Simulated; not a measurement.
# InSbSe3 (model structure): what the settings do to the optical spectrum

How far do the settings move the optical read-outs of InSbSe3 (model structure)? The cell was made here by substitution or stacking, whether or not such a phase is known.

Calculated with an electronic-structure code; DFT, PBE, plane-wave PAW, default files, scalar-relativistic, independent-particle optical response without local fields.

Report form: the programs' logs are mostly left out.

## Step 1: The starting structure

The cell holds 5 atoms: 1 Sb, 1 In and 3 Se. Its edges and angles: a = 4.069 Å, b = 4.069 Å, c = 37.045 Å, α = 90.0°, β = 90.0°, γ = 60.0°. All Bi replaced by Sb in a single layer of InBiSe3. Vacuum lies along c. The height across the vacuum is the one that the program set for its solve, not the one typed.

## Step 2: Relaxation

Spectra hang on bond lengths, so the cell is first brought to its minimum.

This step: DFT, PBE, plane-wave PAW, default files, scalar-relativistic, relaxation.

input.yaml reads:

```yaml
crystal:
  lattice:
    - [4.06922514, 0.0, 0.0]
    - [2.03461258, 3.52405235, 0.0]
    - [0.0, 0.0, 22.70622217]
  atoms:
    - { symbol: Sb, position: [0.33333333, 0.33333333, 0.4233143] }
    - { symbol: In, position: [0.66666667, 0.66666667, 0.58913336] }
    - { symbol: Se, position: [0.0, 0.0, 0.51010379] }
    - { symbol: Se, position: [0.66666667, 0.66666667, 0.35416657] }
    - { symbol: Se, position: [0.33333333, 0.33333333, 0.64583343] }
  periodic: [true, true, false]
kpoints:
  mp_grid: { grid: [8, 8, 1] }
scf:
  occupations: { method: fermi_dirac, width: 0.05 }
hamiltonian:
  xc: pbe
  pseudopotentials: { kind: paw }
output:
  forces: true
  stress: true
relax:
  f_tol: 0.02
  max_steps: 50
  cell: {}
```

The run is started by

```console
dft run input.yaml --threads 4 --pin off --max-ram 8192MiB --backend cpu --events-out ev --progress --plain --runs-dir out
```

The job ended after 28 s (4 threads of Intel Xeon Platinum 8175M at 2.50GHz (Skylake/Cascade Lake), shared host; peak memory 1.1 GiB).

With the open boundary the program solves in a cell lengthened to 37.0 Å along the normal; volumes below are of that cell.

Step by step:

```csv
step,energy less that of the first step (eV),largest force component (eV/Å),volume (Å³)
1,0.0000,0.3748,531.24
2,0.0164,0.4592,526.41
3,-0.0224,0.0299,528.27
4,-0.0226,0.0107,527.53
5*,-0.0225,0.0106,527.53
```

Relaxation steps marked * repeat the geometry before them on a plane-wave basis chosen anew for their cell, so energy and pressure can jump there. Relaxation step 2 was tried and not accepted.

Forces are held to the 6 operations that the run works with; a distortion that breaks them can't arise in this run.

```csv
cell as run,before,after,change
a (Å),4.069,4.055,-0.3 %
b (Å),4.069,4.055,-0.3 %
```

The atoms that moved most (Å, along periodic axes as changes of fractional coordinates times the final cell, across vacuum about the mean position):

```csv
atom,dx,dy,dz,length
Se3,0.000,0.000,-0.062,0.062
Se4,0.000,0.000,0.045,0.045
Se5,0.000,0.000,0.019,0.019
In2,0.000,0.000,-0.018,0.018
Sb1,0.000,0.000,0.016,0.016
```

Final coordinates:

```xyz
5
Lattice="4.0550 0.0000 0.0000 2.0275 3.5117 0.0000 0.0000 0.0000 37.0453" Properties=species:S:1:pos:R:3
Sb    2.0275    1.1706    9.6279
In    4.0550    2.3412   13.3590
Se    0.0000    0.0000   11.5205
Se    4.0550    2.3412    8.0864
Se    2.0275    1.1706   14.6839
```

The relaxation ends with a largest force component of 0.011 eV/Å.

## Step 3: Spectrum

With the density converged, the vertical transitions are summed over the zone.

This step: DFT, PBE, plane-wave PAW, default files, scalar-relativistic, independent-particle optical response without local fields.

input.yaml reads:

```yaml
crystal:
  lattice:
    - [4.0550170625, -5.8e-09, 0.0]
    - [2.0275085363, 3.5117477861, 0.0]
    - [0.0, 0.0, 37.0453050456]
  atoms:
    - { symbol: Sb, position: [0.3333333333, 0.3333333333, 0.2598948098] }
    - { symbol: In, position: [0.6666666667, 0.6666666667, 0.3606115209] }
    - { symbol: Se, position: [0.0, 0.0, 0.3109838436] }
    - { symbol: Se, position: [0.6666666667, 0.6666666667, 0.2182845112] }
    - { symbol: Se, position: [0.3333333333, 0.3333333333, 0.3963757266] }
  periodic: [true, true, false]
kpoints:
  mp_grid: { grid: [8, 8, 1] }
scf:
  occupations: { method: fixed }
hamiltonian:
  xc: pbe
  pseudopotentials: { kind: paw }
output:
  optics:
    e_range: [0, 15]
    de: 0.05
    sigma: 0.05
    nscf_kmesh: { grid: [12, 12, 1] }
    bands: { spectra_wanted_up_to: 15 }
```

Run time: 2 min. Hardware: 4 threads; peak memory 2.2 GiB; 7.5 min of CPU time.

Read-outs, printed or worked out from the files:

| Quantity | Value |
| --- | --- |
| static polarisability along x | 13.19 Å |
| onset (0.5 % absorbance, or the direct gap if higher) | 1.232 eV |
| strongest absorbance peak | 3.091 eV |
| peak absorbance | 38.42 % |
| least direct gap on the mesh | 1.232 eV |
| bands summed | 132 |
| spectra valid up to | 22.09 eV |
| program's estimate of the k-sum error in Im epsilon | 0.08 % |
| electrons in the f-sum | 32.04 |

The absorbance of the free sheet, E ∥ x or y has structure finer than the step of the table below, so its rows give means over 0.5 eV, whole bins alone (the curve runs from 0 to 15 eV). Peaks (eV: height): 1.70: 20.5, 2.45: 21.4, 3.10: 38.3, 3.85: 25.4, 5.40: 17.9, 7.50: 20.7.

The absorbance of the free sheet, E ∥ x or y by photon energy; means over each step:

photon energy (eV), absorbance of the free sheet, E ∥ x or y (%) and a bar from the least value:
```
      0.5        0.0 
      1.0        0.1 
      1.5       11.7 #############
      2.0       14.2 ################
      2.5       16.4 ###################
      3.0       26.6 ##############################
      3.5       22.2 #########################
      4.0       17.9 ####################
      4.5       15.0 #################
      5.0       10.0 ###########
      5.5       12.7 ##############
      6.0       10.0 ###########
      6.5       10.2 ###########
      7.0       13.0 ###############
      7.5       16.6 ###################
      8.0       14.2 ################
      8.5       11.3 #############
      9.0        9.4 ###########
      9.5        8.5 ##########
     10.0        7.9 #########
     10.5        6.9 ########
     11.0        6.7 ########
     11.5        6.3 #######
     12.0        5.6 ######
     12.5        5.1 ######
     13.0        4.6 #####
     13.5        4.2 #####
     14.0        3.9 ####
     14.5        3.3 ####
```

## Step 4: Sum at the mesh points, 10×10×1

Without k·p interpolation the sum runs over the mesh points alone, as most programs do it; it is cheaper and noisier.

input.yaml, as its differences from that of step 3:

```diff
@@ -24,3 +24,4 @@
     sigma: 0.05
-    nscf_kmesh: { grid: [12, 12, 1] }
+    nscf_kmesh: { grid: [10, 10, 1] }
+    kdotp_interpolation: "off"
     bands: { spectra_wanted_up_to: 15 }
```

Elapsed: 51 s, on 4 threads; peak memory 2 GiB.

This step gave:

- static polarisability along x: 13.12 Å
- spectra valid up to: 22.10 eV
- electrons in the f-sum: 32.06

The sum runs over mesh points 0.18 Å⁻¹ apart with no interpolation, so peaks are partly noise of the mesh and static values carry its error.

The absorbance of the free sheet has structure finer than the step of the table below, so its rows give means over 0.5 eV, whole bins alone (the curve runs from 0 to 15 eV). Peaks (eV: height): base run 1.70: 20.5, 2.45: 21.4, 3.10: 38.3, 3.85: 25.4, 5.40: 17.9, 7.50: 20.7; sum at the mesh points, 10×10×1 1.85: 28.2, 2.35: 27.4, 2.65: 22.5, 3.05: 43.6, 3.25: 23.3, 3.40: 28.9, 3.85: 27.0.

The runs together. Absorbance of the free sheet against photon energy; means over each step:

```csv
photon energy (eV),base run (%),"sum at the mesh points, 10×10×1 (%)"
0.5,0,0
1.0,0.0863,0.00434
1.5,11.7,11.0
2.0,14.2,12.1
2.5,16.4,17.7
3.0,26.6,24.6
3.5,22.2,22.0
4.0,17.9,18.3
4.5,15.0,14.7
5.0,9.96,10.5
5.5,12.7,12.1
6.0,10.0,9.80
6.5,10.2,10.4
7.0,13.0,13.0
7.5,16.6,15.3
8.0,14.2,15.1
8.5,11.3,11.9
9.0,9.36,8.37
9.5,8.51,8.25
10.0,7.95,8.26
10.5,6.88,6.73
11.0,6.70,6.76
11.5,6.33,6.36
12.0,5.57,5.59
12.5,5.07,5.03
13.0,4.60,4.78
13.5,4.19,4.07
14.0,3.93,3.79
14.5,3.34,3.44
```

The static polarisability goes from 13.2 to 13.1 Å and the least direct gap stays at 1.23 eV, in 43 % of the base run's time.

## Step 5: Line width, 0.03 eV

The broadening is typed; it stands in for lifetimes and for the finite mesh, and it sets peak heights.

input.yaml, as its differences from that of step 4:

```diff
@@ -23,5 +23,4 @@
     de: 0.05
-    sigma: 0.05
-    nscf_kmesh: { grid: [10, 10, 1] }
-    kdotp_interpolation: "off"
+    sigma: 0.03
+    nscf_kmesh: { grid: [12, 12, 1] }
     bands: { spectra_wanted_up_to: 15 }
```

Elapsed: 2 min, on 4 threads; peak memory 2.2 GiB.

This step gave:

| Item | Value |
| --- | --- |
| static polarisability along x | 13.19 Å |
| onset (0.5 % absorbance, or the direct gap if higher) | 1.245 eV |
| strongest absorbance peak | 3.092 eV |
| peak absorbance | 39.62 % |
| bands summed | 131 |
| spectra valid up to | 22.03 eV |
| program's estimate of the k-sum error in Im epsilon | 0.1 % |
| electrons in the f-sum | 31.94 |

The absorbance of the free sheet has structure finer than the step of the table below, so its rows give means over 0.5 eV, whole bins alone (the curve runs from 0 to 15 eV). Peaks (eV: height): base run 1.70: 20.5, 2.45: 21.4, 3.10: 38.3, 3.85: 25.4, 5.40: 17.9, 7.50: 20.7; line width, 0.03 eV 1.70: 21.4, 2.45: 21.7, 3.10: 39.5, 3.85: 26.6, 4.45: 20.1, 5.45: 18.8, 7.50: 21.4.

The runs together. Absorbance of the free sheet against photon energy; means over each step:

```csv
photon energy (eV),base run (%),"line width, 0.03 eV (%)"
0.5,0,0
1.0,0.0863,0.0279
1.5,11.7,11.7
2.0,14.2,14.1
2.5,16.4,16.4
3.0,26.6,26.4
3.5,22.2,22.2
4.0,17.9,17.8
4.5,15.0,14.9
5.0,9.96,9.93
5.5,12.7,12.6
6.0,10.0,10.0
6.5,10.2,10.2
7.0,13.0,13.1
7.5,16.6,16.6
8.0,14.2,14.2
8.5,11.3,11.3
9.0,9.36,9.36
9.5,8.51,8.52
10.0,7.95,7.94
10.5,6.88,6.87
11.0,6.70,6.70
11.5,6.33,6.33
12.0,5.57,5.57
12.5,5.07,5.07
13.0,4.60,4.61
13.5,4.19,4.18
14.0,3.93,3.93
14.5,3.34,3.34
```

The static polarisability stays at 13.2 Å, the least direct gap stays at 1.23 eV, the onset goes from 1.23 to 1.25 eV and the strongest peak stays at 3.09 eV, at about the same cost.

## Step 6: One more variant

In this try the input is made faulty on purpose, to show what that does.

input.yaml, as its differences from that of step 5:

```diff
@@ -16,2 +16,4 @@
   occupations: { method: fixed }
+  n_extra_bands: 1
+  max_iter: 60
 hamiltonian:
@@ -23,4 +25,4 @@
     de: 0.05
-    sigma: 0.03
+    sigma: 0.05
     nscf_kmesh: { grid: [12, 12, 1] }
-    bands: { spectra_wanted_up_to: 15 }
+    bands: scf
```

It took 2.1 min on 4 threads; peak memory 1.4 GiB.

The run finished. A setting was moved off its sound value on purpose, so it serves as a test and not as the result.

The fault put into the input: too few empty bands for the window (output.optics.bands = "scf" and scf.n_extra_bands = 1).

The base run's input doesn't have this fault.

## Step 7: Uniaxial strain, x +2.0 %

How does the response follow a deformation of the cell?

input.yaml, as its differences from that of step 6:

```diff
@@ -2,4 +2,4 @@
   lattice:
-    - [4.0550170625, -5.8e-09, 0.0]
-    - [2.0275085363, 3.5117477861, 0.0]
+    - [4.1361174038, -5.8e-09, 0.0]
+    - [2.068058707, 3.5117477861, 0.0]
     - [0.0, 0.0, 37.0453050456]
@@ -16,4 +16,2 @@
   occupations: { method: fixed }
-  n_extra_bands: 1
-  max_iter: 60
 hamiltonian:
@@ -26,3 +24,3 @@
     sigma: 0.05
-    nscf_kmesh: { grid: [12, 12, 1] }
-    bands: scf
+    nscf_kmesh: { grid: [10, 10, 1] }
+    bands: { spectra_wanted_up_to: 15 }
```

It took 3.2 min on 4 threads; peak memory 2.7 GiB; 12 min of CPU time.

Read-outs, printed or worked out from the files:

```
static polarisability along x                         : 13.28 Å
onset (0.5 % absorbance, or the direct gap if higher) : 1.213 eV
strongest absorbance peak                             : 3.038 eV
peak absorbance                                       : 38.56 %
least direct gap on the mesh                          : 1.175 eV
bands summed                                          : 133
program's estimate of the k-sum error in Im epsilon   : 0.11 %
electrons in the f-sum                                : 31.96
```

The atoms keep their fractional positions in the strained cell; they aren't relaxed.

The static polarisability goes from 13.2 to 13.3 Å, the least direct gap goes from 1.23 to 1.17 eV, the onset goes from 1.23 to 1.21 eV and the strongest peak goes from 3.09 to 3.04 eV, at 1.6 times the base run's time.

## Step 8: Biaxial strain, x +2.0 %, y +2.0 %

Deforming the cell changes overlaps and with them gaps and oscillator strengths.

input.yaml, as its differences from that of step 7:

```diff
@@ -2,4 +2,4 @@
   lattice:
-    - [4.1361174038, -5.8e-09, 0.0]
-    - [2.068058707, 3.5117477861, 0.0]
+    - [4.1361174038, -5.9e-09, 0.0]
+    - [2.068058707, 3.5819827418, 0.0]
     - [0.0, 0.0, 37.0453050456]
@@ -24,3 +24,3 @@
     sigma: 0.05
-    nscf_kmesh: { grid: [10, 10, 1] }
+    nscf_kmesh: { grid: [12, 12, 1] }
     bands: { spectra_wanted_up_to: 15 }
```

It took 2 min on 4 threads; peak memory 2.2 GiB; 7.6 min of CPU time.

Read-outs, printed or worked out from the files:

```
static polarisability along x                         : 13.27 Å
onset (0.5 % absorbance, or the direct gap if higher) : 1.199 eV
strongest absorbance peak                             : 2.988 eV
peak absorbance                                       : 37.70 %
least direct gap on the mesh                          : 1.146 eV
bands summed                                          : 134
spectra valid up to                                   : 21.97 eV
program's estimate of the k-sum error in Im epsilon   : 0.08 %
electrons in the f-sum                                : 31.88
```

The atoms keep their fractional positions in the strained cell; they aren't relaxed.

The absorbance of the free sheet has structure finer than the step of the table below, so its rows give means over 0.5 eV, whole bins alone (the curve runs from 0 to 15 eV). Peaks (eV: height): base run 1.70: 20.5, 2.45: 21.4, 3.10: 38.3, 3.85: 25.4, 5.40: 17.9, 7.50: 20.7; biaxial strain, x +2.0 %, y +2.0 % 1.70: 20.8, 2.35: 22.1, 3.00: 37.6, 3.75: 24.8, 5.40: 16.4, 5.80: 12.7, 7.75: 17.6.

The runs together. Absorbance of the free sheet against photon energy; means over each step:

```csv
photon energy (eV),base run (%),"biaxial strain, x +2.0 %, y +2.0 % (%)"
0.5,0,0
1.0,0.0863,0.236
1.5,11.7,12.3
2.0,14.2,13.5
2.5,16.4,17.1
3.0,26.6,29.0
3.5,22.2,21.6
4.0,17.9,15.5
4.5,15.0,12.6
5.0,9.96,8.21
5.5,12.7,10.9
6.0,10.0,9.63
6.5,10.2,9.69
7.0,13.0,12.7
7.5,16.6,15.6
8.0,14.2,13.5
8.5,11.3,10.7
9.0,9.36,8.71
9.5,8.51,8.31
10.0,7.95,7.73
10.5,6.88,6.69
11.0,6.70,6.62
11.5,6.33,6.15
12.0,5.57,5.18
12.5,5.07,4.98
13.0,4.60,4.55
13.5,4.19,4.32
14.0,3.93,3.61
14.5,3.34,3.28
```

The static polarisability goes from 13.2 to 13.3 Å, the least direct gap goes from 1.23 to 1.15 eV, the onset goes from 1.23 to 1.20 eV and the strongest peak goes from 3.09 to 2.99 eV, at about the same cost.

## Step 9: Runs side by side

Missteps, static runs and runs along another axis are left out of this table.

Times are for 4 threads of Intel Xeon Platinum 8175M at 2.50GHz (Skylake/Cascade Lake), shared host. The series side by side:

```csv
no.,run,least direct gap on the mesh (eV),static polarisability along x (Å),time,memory (GiB)
1,spectrum,1.232,13.19,2 min,2.2
2,"sum at the mesh points, 10×10×1 (k not converged)",1.232,13.12,51 s,2.0
3,"line width, 0.03 eV",1.232,13.19,2 min,2.2
4,"uniaxial strain, x +2.0 %",1.175,13.28,3.2 min,2.7
5,"biaxial strain, x +2.0 %, y +2.0 %",1.146,13.27,2 min,2.2
```

## Step 10: Outcome

```yaml
static_polarisability_along_x: 13.2 Å
onset_0p5_absorbance_or_the_direct_gap_if_higher: 1.23 eV
strongest_absorbance_peak: 3.09 eV
peak_absorbance: 38.4 %
```

In words: The static polarisability changes by under 1 % in “uniaxial strain, x +2.0 %”, “biaxial strain, x +2.0 %, y +2.0 %”, “sum at the mesh points, 10×10×1” and “line width, 0.03 eV”. In the base run the highest peak of the absorbance is 38.4 % of normally incident light, at 3.09 eV (E ∥ x, up to 15 eV). Across the runs of step 9 the least direct gap on the mesh runs from 1.15 eV (biaxial strain, x +2.0 %, y +2.0 %) to 1.23 eV (spectrum), while the wall time spans a factor of 3.8. Excitons and phonon-assisted transitions are missing, and so are local fields; PBE gaps are as a rule too small, which pulls the onset down and the polarisability up. In the base run ε includes the program's bounded estimate of what the bands above those summed add. Spin-orbit coupling is left out although heavy atoms are present. In the base run the cell is 37.0 Å high, and the in-plane polarisability is (ε − 1) times that height over 4π; a run in another cell uses its own height.

[Logs are printed without paths, hosts, clocks, repeated set-up lines and the standing remarks that a program may print on its own settings, such as how far it seeks lower states.]

[Hosts, paths, dates, database ids (printed as entryN), source tags and the programs' standing remarks are cut or masked in the printed files.]
